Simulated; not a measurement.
**Li2MnN2: the spin model worked by hand**

Given the computed couplings of Li2MnN2, work out by hand what they imply, and check the program's own numbers.

Program: an electronic-structure code. Level of theory: PBEsol with U = 3.2 eV on Mn d; plane-wave spin-polarised DFT, collinear, default PAW files, exchange couplings from one run's states. Results are calculated unless marked as measured.

In doubt: couplings from runs with rigid moments are approximate, which bears on exchange couplings and what follows from them.

**1. The structure**

The structure is trigonal, space group P-3m1 (No. 164). The conventional cell has a = 3.026 Å, b = 3.026 Å, c = 5.423 Å, α = 90.00°, β = 90.00°, γ = 120.00°. Nearest to Li lie 4 N at 1.94 to 2.42 Å and 3 Li at 2.36 Å. Nearest to Mn lie 6 N at 2.05 Å. Nearest to N lie 4 Li at 1.94 to 2.42 Å and 3 Mn at 2.05 Å. Farther neighbours and most contacts between anions are not listed.

**2. The couplings**

Contents of input.yaml:

```yaml
crystal:
  lattice:
    - [3.0263108743, 0.0, 0.0]
    - [-1.5131554371, 2.6208620969, 0.0]
    - [0.0, 0.0, 5.4232150044]
  atoms:
    - { symbol: Li, position: [0.66666667, 0.33333333, 0.353737] }
    - { symbol: Li, position: [0.33333333, 0.66666667, 0.646263] }
    - { symbol: Mn, position: [0.0, 0.0, 0.0], spin: 2.9 }
    - { symbol: "N", position: [0.66666667, 0.33333333, 0.800681] }
    - { symbol: "N", position: [0.33333333, 0.66666667, 0.199319] }
magnetization:
  spin_polarized: true
kpoints:
  mp_grid: { grid: [12, 12, 6] }
  band_path:
    path:
      - [0.0, 0.0, 0.0]
      - [0.5, 0.0, 0.0]
      - [0.3333333333, 0.3333333333, 0.0]
      - [0.0, 0.0, 0.0]
      - [0.0, 0.0, 0.5]
      - [0.5, 0.0, 0.5]
      - [0.3333333333, 0.3333333333, 0.5]
    npoints: 11
hamiltonian:
  xc: pbesol
  hubbard:
    sites: [{ species: Mn, l: d, u_eff: 3.2, starting_ns: occupation_matrices }]
    projectors: ortho-atomic
scf:
  occupations: { method: fermi_dirac, width: 0.02 }
  lower_state_search: "off"
output:
  write_bands: true
  eigenstates:
    nscf_kmesh: { grid: [12, 12, 6] }
    top_band: c32
    exchange_couplings: { magnetic: [{ species: Mn }] }
checkpoint:
  read: ground.run
```

Command:

```sh
dft run input.yaml --threads 4 --pin off --max-ram 8192MiB --backend cpu --events-out ev --progress --plain --runs-dir out
```

Numbers of over 12 decimals in the logs are rounded to 6 here.

Log:

```text
[...]
k-point 0 ↑: bands = [... 12 lower, 5.5903, 7.0601, 9.1309, 9.3323, 9.3323, 11.6890, 11.6890, 13.5098, ... 2 higher]
  k-point 1 ↑: bands = [... 12 lower, 5.5893, 7.0615, 8.8787, 9.3078, 9.3078, 11.7231, 11.7231, 13.7441, ... 2 higher]
  k-point 2 ↑: bands = [... 12 lower, 5.5872, 7.0654, 8.4008, 9.2607, 9.2607, 11.7899, 11.7899, 14.1848, ... 2 higher]
  k-point 99 ↓: bands = [... 12 lower, 6.9412, 6.9412, 11.7458, 12.1979, 12.1979, 13.2118, 13.2118, 15.2662, ... 2 higher]
Occupation matrices written to <dir>
[key lines of the parts left out:]
SCF converged after 14 iterations
Magnetization: 3.0000 μB (17.0000 up, 14.0000 down)
Free energy (F): -5032.068443 eV
Fermi energy:    9.773805 eV
```

Elapsed: 2.4 min, on 4 threads of Arm Neoverse V1, shared host; peak memory 1.2 GiB.

This run about the ferromagnetic state, at constrained moments, gave the couplings below. The convention is E = −Σ J_ij e_i·e_j over ordered pairs of unit vectors, so every pair counts twice and J > 0 favours parallel moments. The Mn atoms that carry the moments see the same couplings, so one of them stands for all; s is +1 for neighbours whose moment is parallel in this state and −1 for opposed ones.

```csv
distance (Å),neighbours z,s,J (meV)
3.03,6,+1,7.37
5.24,6,+1,0.235
5.42,2,+1,-0.0543
6.05,6,+1,-1.29
```

Shells beyond 6.05 Å are left out: from this cut on the running sum stays, over the next shells, within 2.5 % of the sum out to 11.3 Å, so closeness to the program's value is partly built in; the exercise shows the formula.

**3. The molecular field**

In mean field each spin sees h = 2 J₀ m along its own direction, with J₀ = Σ z s J (the 2 comes from counting each pair twice). For classical unit spins m = coth x − 1/x with x = h/k_BT, which is x/3 for small x, so order sets in at k_BT = 2 J₀/3.

| distance (Å) | z × s × J | term (meV) | running J₀ (meV) | 2 J₀/3k_B (K) |
| --- | --- | --- | --- | --- |
| 3.03 | 6 × (+1) × (7.37) | 44.2 | 44.2 | 342 |
| 5.24 | 6 × (+1) × (0.235) | 1.41 | 45.6 | 353 |
| 5.42 | 2 × (+1) × (-0.0543) | -0.109 | 45.5 | 352 |
| 6.05 | 6 × (+1) × (-1.29) | -7.74 | 37.8 | 292 |

With k_B = 0.08617 meV/K: T = 2 × 37.78 / (3 × 0.08617) = 292 K. The program, summing all shells, gives 284 K.

**4. A magnon energy**

A small precession e_i ∝ exp(iq·R_i) about the ferromagnet obeys ħω(q) = (2g/μ)[J(0) − J(q)], without damping, with g = 2, μ = 3.005 the moment in Bohr magnetons that a rotation carries, and J(q) = Σ J cos(q·R). At the point M, q = (0.500, 0.000, 0.000) in fractions of the reciprocal vectors:

| distance (Å) | z | Σ cos(q·R) | (z − Σ cos) × J (meV) |
| --- | --- | --- | --- |
| 3.03 | 6 | -2.00 | 59.0 |
| 5.24 | 6 | -2.00 | 1.88 |
| 5.42 | 2 | 2.00 | 0 |
| 6.05 | 6 | 6.00 | 0 |

The sum is 60.8 meV, so ħω = 4 × 60.84 / 3.005 = 81.0 meV. The program's branch has 79.5 meV there.

**5. Energies of other orders**

The energy of a collinear order is −Σ z s J a spin, with the signs s of that order. Summed by program over every pair out to 11.3 Å, against the free energies of self-consistent runs at a smearing of 0.02 eV (meV a magnetic atom, above «ferro +»; q in fractions of the reciprocal vectors of the smallest cell):

| typed order | from the couplings | self-consistent | largest moment (μB) |
| --- | --- | --- | --- |
| antiferro q=(0,0,1/2) +− | 0.104 | 0.145 | 2.89 |
| antiferro q=(0,1/2,1/2) +− | 59.3 | 57.1 | 2.80 |
| antiferro q=(0,1/2,0) +− | 59.7 | 57.3 | 2.80 |

**6. What came out**

```json
{"J₀ from the table": "37.8 meV", "mean-field temperature by hand": "292 K", "mean-field temperature of the program": "284 K", "magnon at M, by hand and by the program": "81.0 and 79.5 meV"}
```

In words: The table gives J₀ = 37.8 meV and a mean-field temperature of 292 K, 2.8 % from the program's value. Summed by distance, the neighbours at 3.03 Å support the order most, with 44.2 meV. The negative terms, 2 of 4, work against the order and lower J₀ by 7.85 meV together. The couplings miss the energies of the other orders by up to 28 %; leaving out the last 1 Å of pairs moves the sums by up to 0.0353 meV. Mean field leaves out fluctuations and overshoots; the program gave no Tyablikov temperature for this state.

**Limits.** In sibling runs with other settings (the kind of rotation; 1 of 1 at rigid moments) this order has 346 K in mean field. This exercise is set only for crystals whose listed pairs give the program's mean-field value within 4 %, so that agreement is no test of the method. Temperatures are for classical spins of fixed length. The cell is a computed entry of a database, at its computed volume; whether it is the phase that this substance takes at low temperature was not checked, so the results belong to this structure alone. Left out of this account: 4 Monte Carlo runs that failed a check (kept pairs that miss the full mean field or do not join the spins in all directions, a cold end out of equilibrium, or a doubtful anisotropy). The program's own search for lower states was off in the run that this rests on.

[Logs and program files are shortened in this print: banners, set-up blocks, solver, clock and traceback lines can be left out without a mark of their own.]

[Logs are printed without paths, hosts, clocks, repeated set-up lines and the standing remarks that a program may print on its own settings, such as how far it seeks lower states.]

[Hosts, paths, dates, database ids (printed as entryN), source tags and the programs' standing remarks are cut or masked in the printed files.]

[Where a cell is said to come from a database of computed structures, the database is the Materials Project.]
